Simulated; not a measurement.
# V_Si in ThSiO4 (I4_1/amd), charge 0

How does the lattice of ThSiO4 (I4_1/amd) respond to V_Si at charge 0, and which states lie at the filling edge? The model is a cell of 48 host atoms with 1 Si taken out.

Main program and level: unnamed code; plane-wave PAW DFT, PBEsol and r2SCAN; relaxation and single points of a defect supercell.

**1. The structure**

The cell holds 47 atoms: 8 Th, 7 Si and 32 O. Its edges and angles: a = 9.515 Å, b = 9.515 Å, c = 10.083 Å, α = 58.0°, β = 58.0°, γ = 64.0°. It derives from ThSiO4 (space group I4_1/amd). Nearest the centre at fractional (0.500, 0.500, 0.500): O30 at 1.64 Å, O17 at 1.64 Å, O46 at 1.64 Å, O33 at 1.64 Å, Th4 at 3.15 Å, Th2 at 3.15 Å, O37 at 3.49 Å, O40 at 3.49 Å.

Screening for the image-charge correction: ε∞ = (3.70, 3.70, 3.93), ε0 = (13.47, 13.47, 11.97), from a response run on this crystal (DFPT, PBEsol) at that run's own cell.

The cell's shortest repeat is 9.5 Å.

The run is spin-polarised, with the moment locked to 2 μB.

**2. Relaxing the atoms, PBEsol**

Random displacements of about 0.05 Å break the site symmetry at the start, so that the relaxation can reach a distorted minimum if there is one. Forces are taken at the zone centre alone. The moment is locked at 2 μB to get this spin state; other moments, where tried, are runs of their own.

q0_M2.relax/input.yaml

```yaml
crystal:
  lattice:
    - [0.0, 7.12975487, 6.30160584]
    - [7.12975487, 0.0, 6.30160584]
    - [7.12975487, 7.12975487, 0.0]
  atoms:
    - { symbol: Th, position: [0.0, 0.0, 0.5] }
    - { symbol: Th, position: [0.25, 0.25, 0.75] }
    - { symbol: Th, position: [0.5, 0.5, 0.0] }
    - { symbol: Th, position: [0.75, 0.75, 0.25] }
    - { symbol: Th, position: [0.125, 0.625, 0.375] }
    - { symbol: Th, position: [0.375, 0.875, 0.625] }
    - { symbol: Th, position: [0.625, 0.125, 0.875] }
    - { symbol: Th, position: [0.875, 0.375, 0.125] }
    - { symbol: Si, position: [0.0, 0.0, 0.0] }
    - { symbol: Si, position: [0.25, 0.25, 0.25] }
    - { symbol: Si, position: [0.75, 0.75, 0.75] }
    - { symbol: Si, position: [0.125, 0.625, 0.875] }
    - { symbol: Si, position: [0.375, 0.875, 0.125] }
    - { symbol: Si, position: [0.625, 0.125, 0.375] }
    - { symbol: Si, position: [0.875, 0.375, 0.625] }
    - { symbol: O, position: [0.24484005, 0.42207044, 0.25515995] }
    - { symbol: O, position: [0.49484005, 0.67207044, 0.50515995] }
    - { symbol: O, position: [0.74484005, 0.92207044, 0.75515995] }
    - { symbol: O, position: [0.99484005, 0.17207044, 0.00515995] }
    - { symbol: O, position: [0.11984005, 0.79707044, 0.70292956] }
    - { symbol: O, position: [0.36984005, 0.04707044, 0.95292956] }
    - { symbol: O, position: [0.61984005, 0.29707044, 0.20292956] }
    - { symbol: O, position: [0.86984005, 0.54707044, 0.45292956] }
    - { symbol: O, position: [0.04707044, 0.36984005, 0.63015995] }
    - { symbol: O, position: [0.29707044, 0.61984005, 0.88015995] }
    - { symbol: O, position: [0.54707044, 0.86984005, 0.13015995] }
    - { symbol: O, position: [0.79707044, 0.11984005, 0.38015995] }
    - { symbol: O, position: [0.17207044, 0.99484005, 0.82792956] }
    - { symbol: O, position: [0.42207044, 0.24484005, 0.07792956] }
    - { symbol: O, position: [0.67207044, 0.49484005, 0.32792956] }
    - { symbol: O, position: [0.92207044, 0.74484005, 0.57792956] }
    - { symbol: O, position: [0.07792956, 0.25515995, 0.24484005] }
    - { symbol: O, position: [0.32792956, 0.50515995, 0.49484005] }
    - { symbol: O, position: [0.57792956, 0.75515995, 0.74484005] }
    - { symbol: O, position: [0.82792956, 0.00515995, 0.99484005] }
    - { symbol: O, position: [0.20292956, 0.88015995, 0.29707044] }
    - { symbol: O, position: [0.45292956, 0.13015995, 0.54707044] }
    - { symbol: O, position: [0.70292956, 0.38015995, 0.79707044] }
    - { symbol: O, position: [0.95292956, 0.63015995, 0.04707044] }
    - { symbol: O, position: [0.13015995, 0.45292956, 0.86984005] }
    - { symbol: O, position: [0.38015995, 0.70292956, 0.11984005] }
    - { symbol: O, position: [0.63015995, 0.95292956, 0.36984005] }
    - { symbol: O, position: [0.88015995, 0.20292956, 0.61984005] }
    - { symbol: O, position: [0.00515995, 0.82792956, 0.17207044] }
    - { symbol: O, position: [0.25515995, 0.07792956, 0.42207044] }
    - { symbol: O, position: [0.50515995, 0.32792956, 0.67207044] }
    - { symbol: O, position: [0.75515995, 0.57792956, 0.92207044] }
  host:
    repeats: [1, 1, 1]
    atoms:
      - { symbol: Th, position: [0.0, 0.0, 0.5] }
      - { symbol: Th, position: [0.25, 0.25, 0.75] }
      # ... 46 more atoms of the perfect host
basis:
  ecutwfc: 420
  xc_grid: 2
hamiltonian:
  xc: pbesol
kpoints:
  mp_grid: { grid: [1, 1, 1] }
magnetization:
  spin_polarized: true
  initial_magnetization: 2
  spin_locking: { lock_magnetization: hard }
scf:
  occupations: { method: fixed }
  max_iter: 80
output:
  forces: true
  charged_corrections:
    epsilon: [3.7, 3.7, 3.93]
    static_epsilon: [13.47, 13.47, 11.97]
    defect_position: [0.5, 0.5, 0.5]
relax:
  f_tol: 0.02
  max_steps: 80
  random_displacement: { amplitude: 0.05, seed: 459 }
checkpoint:
  write: "../q0_M2.relax.run"
  compress: false
  write_wavefunctions: true
  write_every: 100000
```

Run with:

```console
$ dft run input.yaml --threads 4 --pin off --max-ram 7536MiB --backend cpu --events-out ev --progress --plain --runs-dir out
```

Numbers of over 12 decimals in the logs are rounded to 6 here.

The log of the run:

```text
[... repeated set-up lines and file paths are left out, and long positions are rounded to six places ...]
Engine: dft, aarch64-unknown-linux-gnu
Pseudopotentials: kind: paw
Pseudopotential: Th, paw, valence charge 12, recommended cutoff 420 eV (normal), Th.paw
Pseudopotential: Si, paw, valence charge 4, recommended cutoff 420 eV (normal), Si.paw
Pseudopotential: O, paw, valence charge 6, recommended cutoff 420 eV (normal), O.paw
Functional definition: PBEsol
  exchange = pbesol_x
  correlation = pbesol_c
Crystal: 47 atoms, lattice volume = 640.664 Å³
Basis set: ecut = 420 eV, 12505 PW (Γ), exchange–correlation on 128×128×144 points (8 copies of the dense FFT grid, shifted against one another)
Bands: 206, of which v1, the nominal top of the filled ones, is band 158 counted from 1 (157 counted from 0)
Symmetry: 1 space group operations
k-points: 1
Non-local potential: Th, projectors of the file, l = 0: 3, l = 1: 2, l = 2: 2, l = 3: 3
Non-local potential: Si, projectors of the file, l = 0: 2, l = 1: 2, l = 2: 2
Non-local potential: O, projectors of the file, l = 0: 2, l = 1: 2, l = 2: 1
PAW form: soft (Blöchl's): semilocal exchange-correlation on the pseudo side does not see the compensation charge
PAW frozen core: Th, regenerated for the run's functional, and the local potential with it (the file was generated under x = pbe(κ = 0.804, μ = 0.219515), c = pbe(β = 0.066725))
PAW frozen core: Si, regenerated for the run's functional, and the local potential with it (the file was generated under x = pbe(κ = 0.804, μ = 0.219515), c = pbe(β = 0.066725))
PAW frozen core: O, regenerated for the run's functional, and the local potential with it (the file was generated under x = pbe(κ = 0.804, μ = 0.219515), c = pbe(β = 0.066725))
PAW one-centre angular grid: Th, 590 points (default); XC on 64 Gauss nodes
PAW one-centre angular grid: Si, 110 points (default); XC on 64 Gauss nodes
PAW one-centre angular grid: O, 110 points (default); XC on 64 Gauss nodes
Initial density: superposition of atomic densities (chi_scale 0.1, normalization cell, long waves kept (reshape's long-wave potential 0.09 eV rms))
Starting moments: Σ|m| = 2 μB on 47 of 47 sites
Initial wavefunctions: pseudopotential atomic-orbital guess
Functional: x = pbesol(κ = 0.804, μ = 0.123457), c = pbesol(β = 0.046)
SCF iter   1: F=—  HF=-126826.304008 eV  |F-HF|=—  |Δ(HF+E_count)|=         —  Δρ=4.77e-2 (↑3.73e-2 ↓4.77e-2)  dr2=7.09e1  dr2_m=7.45e-1  M=2.000 μB ∫|m|=2.097 μB  β_m=0.30  ethr=3.10e-3  ⟨swp⟩=4.0  Hψ=1332  notcnv=0  defer=84
preconditioner: auto → Resta (q_TF=auto, 2.425 Å⁻¹)  ε∞=5.7  [insulator: Δε(μ)=0.037 eV  Ē_g=11.727 eV  n_scr=160 (ndim 8)  ℏωp=25.4 eV  f_vac=0.000  ε∞_Penn≈5.7]
spin=Collinear: Resta preconditioning applied to the charge; magnetization (m = ρ↑ − ρ↓) channel mixes plain (no charge-response kernel on spin).
SCF iter   2: F=—  HF=-126817.510736 eV  |F-HF|=—  |Δ(HF+E_count)|=    8.79e0  Δρ=3.43e-2 (↑2.95e-2 ↓3.43e-2)  dr2=3.31e1  dr2_m=6.68e-1  M=2.000 μB ∫|m|=2.136 μB  β_m=0.36  ethr=3.10e-3  ⟨swp⟩=3.0  Hψ=713  notcnv=0  defer=86
SCF iter   3: F=—  HF=-126815.932265 eV  |F-HF|=—  |Δ(HF+E_count)|=    1.58e0  Δρ=4.92e-2 (↑2.87e-2 ↓4.92e-2)  dr2=5.62e1  dr2_m=1.50e0  M=2.000 μB ∫|m|=2.175 μB  β_m=0.33  ethr=3.10e-3  ⟨swp⟩=3.0  Hψ=690  notcnv=0  defer=85
SCF iter   4: F=—  HF=-126813.829137 eV  |F-HF|=—  |Δ(HF+E_count)|=    2.10e0  Δρ=4.00e-2 (↑2.38e-2 ↓4.00e-2)  dr2=3.77e1  dr2_m=1.09e0  M=2.000 μB ∫|m|=2.217 μB  β_m=0.29  ethr=3.10e-3  ⟨swp⟩=5.0  Hψ=610  notcnv=0  defer=86
SCF iter   5: F=—  HF=-126812.296256 eV  |F-HF|=—  |Δ(HF+E_count)|=    1.53e0  Δρ=2.47e-2 (↑1.60e-2 ↓2.47e-2)  dr2=1.15e1  dr2_m=4.70e-1  M=2.000 μB ∫|m|=2.238 μB  β_m=0.25  ethr=3.10e-3  ⟨swp⟩=2.5  Hψ=555  notcnv=0  defer=87
SCF iter   6: F=—  HF=-126811.492701 eV  |F-HF|=—  |Δ(HF+E_count)|=   8.04e-1  Δρ=1.22e-2 (↑1.14e-2 ↓1.22e-2)  dr2=2.70e0  dr2_m=1.56e-1  M=2.000 μB ∫|m|=2.301 μB  β_m=0.39  ethr=3.10e-3  ⟨swp⟩=3.5  Hψ=338  notcnv=0  defer=91
SCF iter   7: F=—  HF=-126811.599367 eV  |F-HF|=—  |Δ(HF+E_count)|=   1.07e-1  Δρ=2.41e-2 (↑1.17e-2 ↓2.41e-2)  dr2=1.09e1  dr2_m=5.49e-1  M=2.000 μB ∫|m|=2.424 μB  β_m=0.22  ethr=8.53e-4  ⟨swp⟩=2.5  Hψ=457  notcnv=0  defer=91  recentre
SCF iter   8: F=—  HF=-126811.498428 eV  |F-HF|=—  |Δ(HF+E_count)|=   1.01e-1  Δρ=1.69e-2 (↑6.14e-3 ↓1.69e-2)  dr2=3.81e0  dr2_m=3.42e-1  M=2.000 μB ∫|m|=2.513 μB  β_m=0.30  ethr=8.53e-4  ⟨swp⟩=2.0  Hψ=393  notcnv=0  defer=89
SCF iter   9: F=—  HF=-126811.490235 eV  |F-HF|=—  |Δ(HF+E_count)|=   8.19e-3  Δρ=8.18e-3 (↑6.51e-3 ↓8.18e-3)  dr2=8.66e-1  dr2_m=8.21e-2  M=2.000 μB ∫|m|=2.421 μB  β_m=0.32  ethr=8.53e-4  ⟨swp⟩=2.0  Hψ=332  notcnv=0  defer=89
SCF iter  10: F=—  HF=-126811.496624 eV  |F-HF|=—  |Δ(HF+E_count)|=   6.39e-3  Δρ=5.44e-3 (↑4.45e-3 ↓5.44e-3)  dr2=3.58e-1  dr2_m=4.66e-2  M=2.000 μB ∫|m|=2.510 μB  β_m=0.47  ethr=2.74e-4  ⟨swp⟩=2.0  Hψ=336  notcnv=0  defer=92
SCF iter  11: F=—  HF=-126811.553688 eV  |F-HF|=—  |Δ(HF+E_count)|=   5.71e-2  Δρ=6.59e-3 (↑3.67e-3 ↓6.59e-3)  dr2=2.96e-1  dr2_m=1.05e-1  M=2.000 μB ∫|m|=2.863 μB  β_m=0.48  ethr=1.13e-4  ⟨swp⟩=3.0  Hψ=680  notcnv=0  defer=92
SCF iter  12: F=—  HF=-126811.594179 eV  |F-HF|=—  |Δ(HF+E_count)|=   4.05e-2  Δρ=8.44e-3 (↑2.77e-3 ↓8.44e-3)  dr2=5.95e-1  dr2_m=1.18e-1  M=2.000 μB ∫|m|=3.044 μB  β_m=0.68  ethr=9.36e-5  ⟨swp⟩=2.0  Hψ=571  notcnv=0  defer=92
SCF iter  13: F=—  HF=-126811.768032 eV  |F-HF|=—  |Δ(HF+E_count)|=   1.74e-1  Δρ=1.26e-2 (↑9.27e-3 ↓1.26e-2)  dr2=3.46e0  dr2_m=1.45e-1  M=2.000 μB ∫|m|=3.017 μB  β_m=0.29  ethr=9.36e-5  ⟨swp⟩=3.0  Hψ=587  notcnv=0  defer=92  recentre
SCF iter  14: F=—  HF=-126811.593638 eV  |F-HF|=—  |Δ(HF+E_count)|=   1.74e-1  Δρ=5.02e-3 (↑1.41e-3 ↓5.02e-3)  dr2=1.81e-1  dr2_m=4.66e-2  M=2.000 μB ∫|m|=3.046 μB  β_m=0.20  ethr=9.36e-5  ⟨swp⟩=3.0  Hψ=684  notcnv=0  defer=92
SCF iter  15: F=—  HF=-126811.612338 eV  |F-HF|=—  |Δ(HF+E_count)|=   1.87e-2  Δρ=3.28e-3 (↑1.33e-3 ↓3.28e-3)  dr2=7.53e-2  dr2_m=1.72e-2  M=2.000 μB ∫|m|=3.039 μB  β_m=0.34  ethr=5.74e-5  ⟨swp⟩=2.5  Hψ=471  notcnv=0  defer=92
SCF iter  16: F=—  HF=-126811.611901 eV  |F-HF|=—  |Δ(HF+E_count)|=   4.36e-4  Δρ=1.58e-3 (↑9.74e-4 ↓1.58e-3)  dr2=1.52e-2  dr2_m=4.88e-3  M=2.000 μB ∫|m|=3.072 μB  β_m=0.47  ethr=2.38e-5  ⟨swp⟩=2.0  Hψ=345  notcnv=0  defer=92
SCF iter  17: F=—  HF=-126811.613106 eV  |F-HF|=—  |Δ(HF+E_count)|=   1.20e-3  Δρ=1.60e-3 (↑6.89e-4 ↓1.60e-3)  dr2=2.35e-2  dr2_m=4.63e-3  M=2.000 μB ∫|m|=3.061 μB  β_m=0.46  ethr=4.81e-6  ⟨swp⟩=3.0  Hψ=477  notcnv=0  defer=92
[...]
SCF iter   5: F=—  HF=-126813.017626 eV  |F-HF|=—  |Δ(HF+E_count)|=   1.02e-4  Δρ=9.69e-5 (↑8.00e-5 ↓9.69e-5)  dr2=1.07e-4  dr2_m=2.63e-5  M=2.000 μB ∫|m|=2.927 μB  β_m=0.31  ethr=5.73e-7  ⟨swp⟩=2.0  Hψ=441  notcnv=0  defer=83
SCF iter   6: F=—  HF=-126813.017650 eV  |F-HF|=—  |Δ(HF+E_count)|=   2.47e-5  Δρ=9.79e-5 (↑5.19e-5 ↓9.79e-5)  dr2=1.16e-4  dr2_m=1.62e-5  M=2.000 μB ∫|m|=2.927 μB  β_m=0.29  ethr=3.39e-8  ⟨swp⟩=3.0  Hψ=525  notcnv=0  defer=83
SCF iter   7: F=—  HF=-126813.017648 eV  |F-HF|=—  |Δ(HF+E_count)|=   2.57e-6  Δρ=3.40e-5 (↑3.30e-5 ↓3.40e-5)  dr2=9.59e-6  dr2_m=3.32e-6  M=2.000 μB ∫|m|=2.927 μB  β_m=0.46  ethr=3.39e-8  ⟨swp⟩=1.0  Hψ=329  notcnv=0  defer=83
SCF iter   8: F=—  HF=-126813.018702 eV  |F-HF|=—  |Δ(HF+E_count)|=   1.05e-3  Δρ=1.93e-5 (↑1.93e-5 ↓1.54e-5)  dr2=1.53e-6  dr2_m=1.47e-6  M=2.000 μB ∫|m|=2.927 μB  β_m=0.73  ethr=3.03e-9  ⟨swp⟩=2.0  Hψ=605  notcnv=0  defer=83
SCF iter   9: F=—  HF=-126813.018704 eV  |F-HF|=—  |Δ(HF+E_count)|=   1.96e-6  Δρ=1.42e-5 (↑1.42e-5 ↓1.29e-5)  dr2=1.63e-6  dr2_m=6.50e-7  M=2.000 μB ∫|m|=2.928 μB  β_m=0.74  ethr=4.85e-10  ⟨swp⟩=2.0  Hψ=629  notcnv=0  defer=83
SCF iter  10: F=—  HF=-126813.018704 eV  |F-HF|=—  |Δ(HF+E_count)|=   5.80e-7  Δρ=1.15e-5 (↑8.85e-6 ↓1.15e-5)  dr2=1.32e-6  dr2_m=2.75e-7  M=2.000 μB ∫|m|=2.928 μB  β_m=0.67  ethr=4.85e-10  ⟨swp⟩=2.0  Hψ=629  notcnv=0  defer=83
SCF iter  11: F=—  HF=-126813.018704 eV  |F-HF|=—  |Δ(HF+E_count)|=   9.90e-8  Δρ=9.15e-6 (↑9.15e-6 ↓6.32e-6)  dr2=1.10e-6  dr2_m=1.52e-7  M=2.000 μB ∫|m|=2.928 μB  β_m=0.65  ethr=4.18e-10  ⟨swp⟩=2.0  Hψ=629  notcnv=0  defer=83
SCF iter  12: F=—  HF=-126813.018704 eV  |F-HF|=—  |Δ(HF+E_count)|=   2.61e-7  Δρ=1.17e-5 (↑7.72e-6 ↓1.17e-5)  dr2=2.96e-6  dr2_m=9.37e-8  M=2.000 μB ∫|m|=2.928 μB  β_m=0.49  ethr=3.49e-10  ⟨swp⟩=2.0  Hψ=616  notcnv=0  defer=83  recentre
SCF iter  13: F=—  HF=-126813.018704 eV  |F-HF|=—  |Δ(HF+E_count)|=   2.13e-7  Δρ=5.62e-6 (↑5.62e-6 ↓3.48e-6)  dr2=3.48e-7  dr2_m=6.22e-8  M=2.000 μB ∫|m|=2.928 μB  β_m=0.65  ethr=3.49e-10  ⟨swp⟩=2.0  Hψ=592  notcnv=0  defer=83
iter 14 did not close the SCF: its close was put off for a magnetic moment that had not settled (scf_convergence_deferred on its scf_iter line)
SCF iter  14: F=-126813.018704 eV  HF=-126813.018704 eV  |F-HF|=7.24e-8  |Δ(HF+E_count)|=   7.14e-8  Δρ=2.51e-6 (↑1.57e-6 ↓2.51e-6)  dr2=9.21e-8  dr2_m=9.52e-9  M=2.000 μB ∫|m|=2.928 μB  β_m=0.61  ethr=3.16e-11  ⟨swp⟩=2.0  Hψ=1341  notcnv=0
iter 15 did not close the SCF: its close was put off for a magnetic moment that had not settled (scf_convergence_deferred on its scf_iter line)
SCF iter  15: F=-126813.018704 eV  HF=-126813.018704 eV  |F-HF|=2.12e-8  |Δ(HF+E_count)|=   4.41e-9  Δρ=1.31e-6 (↑1.31e-6 ↓1.14e-6)  dr2=2.89e-8  dr2_m=3.99e-9  M=2.000 μB ∫|m|=2.928 μB  β_m=0.64  ethr=2.92e-11  ⟨swp⟩=1.5  Hψ=988  notcnv=0
iter 16 did not close the SCF: its close was put off for a magnetic moment that had not settled (scf_convergence_deferred on its scf_iter line)
SCF iter  16: F=-126813.018704 eV  HF=-126813.018704 eV  |F-HF|=6.27e-8  |Δ(HF+E_count)|=   4.90e-9  Δρ=2.42e-6 (↑7.14e-7 ↓2.42e-6)  dr2=7.23e-8  dr2_m=7.80e-9  M=2.000 μB ∫|m|=2.928 μB  β_m=0.48  ethr=9.16e-12  ⟨swp⟩=1.0  Hψ=977  notcnv=0  recentre
SCF iter  17: F=-126813.018704 eV  HF=-126813.018704 eV  |F-HF|=4.44e-9  |Δ(HF+E_count)|=   2.47e-9  Δρ=8.70e-7 (↑5.75e-7 ↓8.70e-7)  dr2=7.20e-9  dr2_m=1.96e-9  M=2.000 μB ∫|m|=2.928 μB  ethr=9.16e-12  ⟨swp⟩=1.0  Hψ=852  notcnv=0
SCF 13 converged in 17 iterations: F = -126813.018704 eV  dr2 = 7.20e-9
relax step  13: F+E_penalty+E_count = -126813.01870430 eV  Δ(F+E_penalty+E_count) = -4.060e-4 eV  max|allowed force component| = 1.600e-2 eV/Å  Δτ_max = 0.0083 Å  (17 SCF iters, accepted)
NSCF: frozen V_eff on 1 k-points
the band table was solved once a step of the walk had ended and its energy, with any forces and stress, was formed, with the checks that follow a solve (2133 applications of the Hamiltonian). They found nothing against the state; [...]
SCF converged after 17 iterations
Stability checked in part: among states of this total moment the steps that led to this state did not find it unstable. No probe was made; neither looks for a lower state of another moment (fixed_total_moment; see scf.lower_state_search)
Magnetization: 2.0000 μB (159.0000 up, 157.0000 down)
Absolute magnetization: 2.9682 μB (∫|ρ↑−ρ↓|, with the PAW one-centre terms)
Spin contamination: 0.5922 ħ² per cell (⟨S²⟩ above its minimum at these occupations)
Per-site moments (μB) at R_I (Å): [(-0.000464244, 0.969629), (-0.000123016, 0.947719), (-0.000448087, 0.969608), [... 44 left out ...]
Free energy (F): -126813.018704 eV
Harris-Foulkes:  -126813.018704 eV  (|F-HF|=4.44e-9)
Internal energy: -126813.018704 eV  (E = F + TS)
E sigma→0 (E₀):  -126813.018704 eV
Fermi energy:    7.166762 (↑ 7.084585, ↓ 7.166762) eV
--- Per-component energies (eV) ---
  E_band       = -513.345673
  E_kinetic    = 7774.145166
  E_local      = -15749.042378  (includes V_loc(G=0)·N_el)
  E_nonlocal   = 2987.229712
  E_hartree    = 5396.427715
  E_xc         = -5829.070990
  E_vxc        = -4774.893435  (∫ρ·V_xc dr)
  E_paw        = -103360.482791  (= ΣΔE_a)
  E_vpaw       = -1543.718587  (= ΣTr[D̂ρ^β])
  E_aug_tail   = 0.078419  (compensation charges beyond the density's cutoff)
  E_ewald      = -18034.752325
  E_core_change = 2.448767  (= ΣΔE_core)
  E_smearing   = -0.000000  (= −TS)
  E_closure    = 0.000000  (closes the sum)
  Σ components = -126813.018704   (vs F -126813.018704, Δ=0.00e0)
--- Forces (eV/Å), atoms counted from 1 ---
  atom   1  Th    -0.00201934     0.00338091    -0.00556675
  atom   2  Th    -0.00168848     0.01600395     0.00011216
  [... 1 atom left out ...]
  atom   4  Th    -0.01202217     0.00775394    -0.00502752
  [... 12 atoms left out ...]
  atom  17  O     -0.00020358     0.00300123    -0.00318436
  [... 5 atoms left out ...]
  atom  23  O      0.00804112     0.00193855    -0.00077178
  [... 2 atoms left out ...]
  atom  26  O      0.00378197     0.00023362     0.00055836
  [... 3 atoms left out ...]
  atom  30  O      0.00617760    -0.00084442     0.00517871
  [... 2 atoms left out ...]
  atom  33  O     -0.00156653    -0.00719557     0.00094150
  [... 3 atoms left out ...]
  atom  37  O      0.00744928    -0.00229589     0.00225003
  [... 2 atoms left out ...]
  atom  40  O     -0.00201484     0.00016679    -0.00367209
  [... 5 atoms left out ...]
  atom  46  O     -0.00108469    -0.00107096    -0.00489646
  [... 1 atom left out ...]
  max |Σ_I F_I| component: 3.63e-5 eV/Å
--- Band table (eV) ---
  k-point 0 ↑: bands = ["-29.1809", "-29.1680", "-29.1328", "-29.1274", [... 198 left out ...] "13.4706", "13.4736", "13.4784", "13.5123"]
  k-point 0 ↓: bands = ["-29.1784", "-29.1684", "-29.1100", "-29.1074", [... 198 left out ...] "13.4749", "13.4802", "13.4830", "13.5277"]
--- Relaxed structure (13 steps of the walk, 9 accepted, 0 SCFs on fresh bases) ---
  F+E_penalty+E_count = -126813.01870430 eV   max|allowed force component| = 1.600e-2 eV/Å
  atoms:
    - { symbol: Th, position: [-0.000307, 0.000406, 0.499784] }
    - { symbol: Th, position: [0.254429, 0.256781, 0.744572] }
    [... 1 atom left out ...]
    - { symbol: Th, position: [0.746511, 0.748363, 0.253008] }
    [... 12 atoms left out ...]
    - { symbol: O, position: [0.509510, 0.691200, 0.491121] }
    [... 5 atoms left out ...]
    - { symbol: O, position: [0.872318, 0.546849, 0.452811] }
    [... 2 atoms left out ...]
    - { symbol: O, position: [0.546640, 0.872631, 0.127189] }
    [... 3 atoms left out ...]
    - { symbol: O, position: [0.690361, 0.509439, 0.310766] }
    [... 2 atoms left out ...]
    - { symbol: O, position: [0.306454, 0.498803, 0.502035] }
    [... 3 atoms left out ...]
    - { symbol: O, position: [0.451830, 0.130097, 0.547602] }
    [... 2 atoms left out ...]
    - { symbol: O, position: [0.128368, 0.453744, 0.870959] }
    [... 5 atoms left out ...]
    - { symbol: O, position: [0.497435, 0.308986, 0.691805] }
    [... 1 atom left out ...]
```

The job ended after 2.7 min (4 threads of Arm Neoverse V2, shared host; peak memory 1.1 GiB).

Step by step:

| step | energy less that of the first step (eV) | largest force component (eV/Å) |
| --- | --- | --- |
| 1 | 0.0000 | 2.9972 |
| 2 | -0.5913 | 1.6409 |
| 3 | -1.1552 | 0.8785 |
| 4 | -0.8983 | 0.6939 |
| 5 | -1.2631 | 0.2663 |
| 6 | -1.2128 | 0.6984 |
| 7 | -1.3019 | 0.0957 |
| 8 | -1.3115 | 0.0735 |
| 9 | -1.3047 | 0.3432 |
| 10 | -1.3143 | 0.0410 |
| 11 | -1.3148 | 0.0394 |
| 12 | -1.3136 | 0.0653 |
| 13 | -1.3152 | 0.0160 |

Relaxation steps 4, 6, 9, 12 were tried and not accepted.

The atoms that moved most (Å, from the sites as typed, ahead of the random displacement, the mean shift of all atoms taken out):

| atom | dx | dy | dz | length |
| --- | --- | --- | --- | --- |
| O17 | 0.031 | 0.008 | 0.209 | 0.211 |
| O30 | -0.024 | 0.012 | 0.203 | 0.205 |
| O33 | 0.001 | -0.098 | -0.179 | 0.204 |
| O46 | 0.000 | 0.089 | -0.172 | 0.194 |
| Th5 | -0.004 | 0.081 | -0.033 | 0.088 |
| Th7 | -0.004 | -0.076 | -0.031 | 0.082 |
| Th2 | 0.004 | -0.003 | 0.067 | 0.067 |
| O24 | 0.000 | -0.029 | -0.039 | 0.049 |

The largest force component ends at 0.0160 eV/Å, within the tolerance of 0.02 eV/Å. The energy fell by 1.32 eV, counted from the randomly displaced start.

The atoms nearest to the centre after the run:

| atom | distance (Å) |
| --- | --- |
| O30 | 1.797 |
| O17 | 1.814 |
| O46 | 1.819 |
| O33 | 1.836 |
| Th2 | 3.080 |
| Th4 | 3.119 |
| O37 | 3.496 |
| O40 | 3.506 |
| O23 | 3.514 |
| O26 | 3.520 |

[end of part 1 of 3]

[Logs are printed without paths, hosts, clocks, repeated set-up lines and the standing remarks that a program may print on its own settings, such as how far it seeks lower states.]

[Hosts, paths, dates, database ids (printed as entryN), source tags and the programs' standing remarks are cut or masked in the printed files.]

[A defect's name tells the site on which it was built; relaxed atoms can leave that site.]

[For some hosts the program warned that the k-mesh of the response run may be too coarse for force constants and the static dielectric constant; such warnings are not shown here.]
